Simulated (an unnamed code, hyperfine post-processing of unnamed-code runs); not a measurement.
# LiMnF4: isotropic lines and sites in a paramagnetic 7Li spectrum

Calculated values: DFT, PBEsol+U, plane-wave PAW, default files (PAW set soft_2), collinear spin, scalar-relativistic (unnamed code), contact and point-dipole shifts scaled to 320 K with Θ = 0 K (a pure Curie law); spin-only moments, above the ordering temperature.

```xyz
12
Lattice="-3.1780 3.3259 3.2099 3.1780 -3.3259 3.2099 3.1780 3.3259 -3.2099" Properties=species:S:1:pos:R:3 pbc="T T T"
Mn    1.5890   -1.6629    1.6049
Mn    1.5890    1.6629   -1.6049
F     3.1780   -0.3860    1.6065
F     0.0000    0.3860    4.8164
F     1.5869    1.6629    2.9896
F     1.5911    1.6629    0.2203
F    -1.5869    1.6629    2.9896
F     4.7648    1.6629    0.2203
F     0.0000    3.7119    1.6034
F     3.1780    2.9399   -1.6065
Li    0.0000    1.6629    1.6110
Li    3.1780    1.6629    1.5989
```

7Li MAS at 7.05 T (116.7 MHz), 20 kHz, 320 K; contact and dipolar shift alone, no orbital or quadrupolar part; lines under 1.5 % of the strongest are left out. NMR lines, with heights relative to the strongest:

| position (ppm) | intensity |
| --- | --- |
| -656.8 | 3.4 |
| -485.3 | 12 |
| -313.9 | 27 |
| -142.5 | 49 |
| 28.9 | 25 |
| 200.4 | 51 |
| 371.8 | 100 |
| 543.2 | 58 |
| 714.7 | 14 |
| 886.1 | 3.1 |

**Question.** Which lines are isotropic ones rather than spinning sidebands, and which Li atoms give them?

Sidebands are spaced by 171 ppm (the spinning rate over the resonance of 116.7 MHz). An isotropic line need not be the tallest: it is the area-weighted centre of its own family of sidebands, and the one that stays put when the rate is changed. Isotropic shifts: 200 ppm for atom 11 and the 1 atom equivalent to it (8 Mn through links of 129 to 131° (8)), reduced anisotropy -729 ppm.

The run (unnamed code, SCF and fields at the nuclei, PBEsol+U, spin-polarised, LiMnF4, 12 atoms, k-mesh 5×5×5, cutoff 420 eV) took 12 s on 4 threads of Arm Neoverse V2, shared host.

[Logs are printed without paths, hosts, clocks, repeated set-up lines and the standing remarks that a program may print on its own settings, such as how far it seeks lower states.]

[Hosts, paths, dates, database ids (printed as entryN), source tags and the programs' standing remarks are cut or masked in the printed files.]
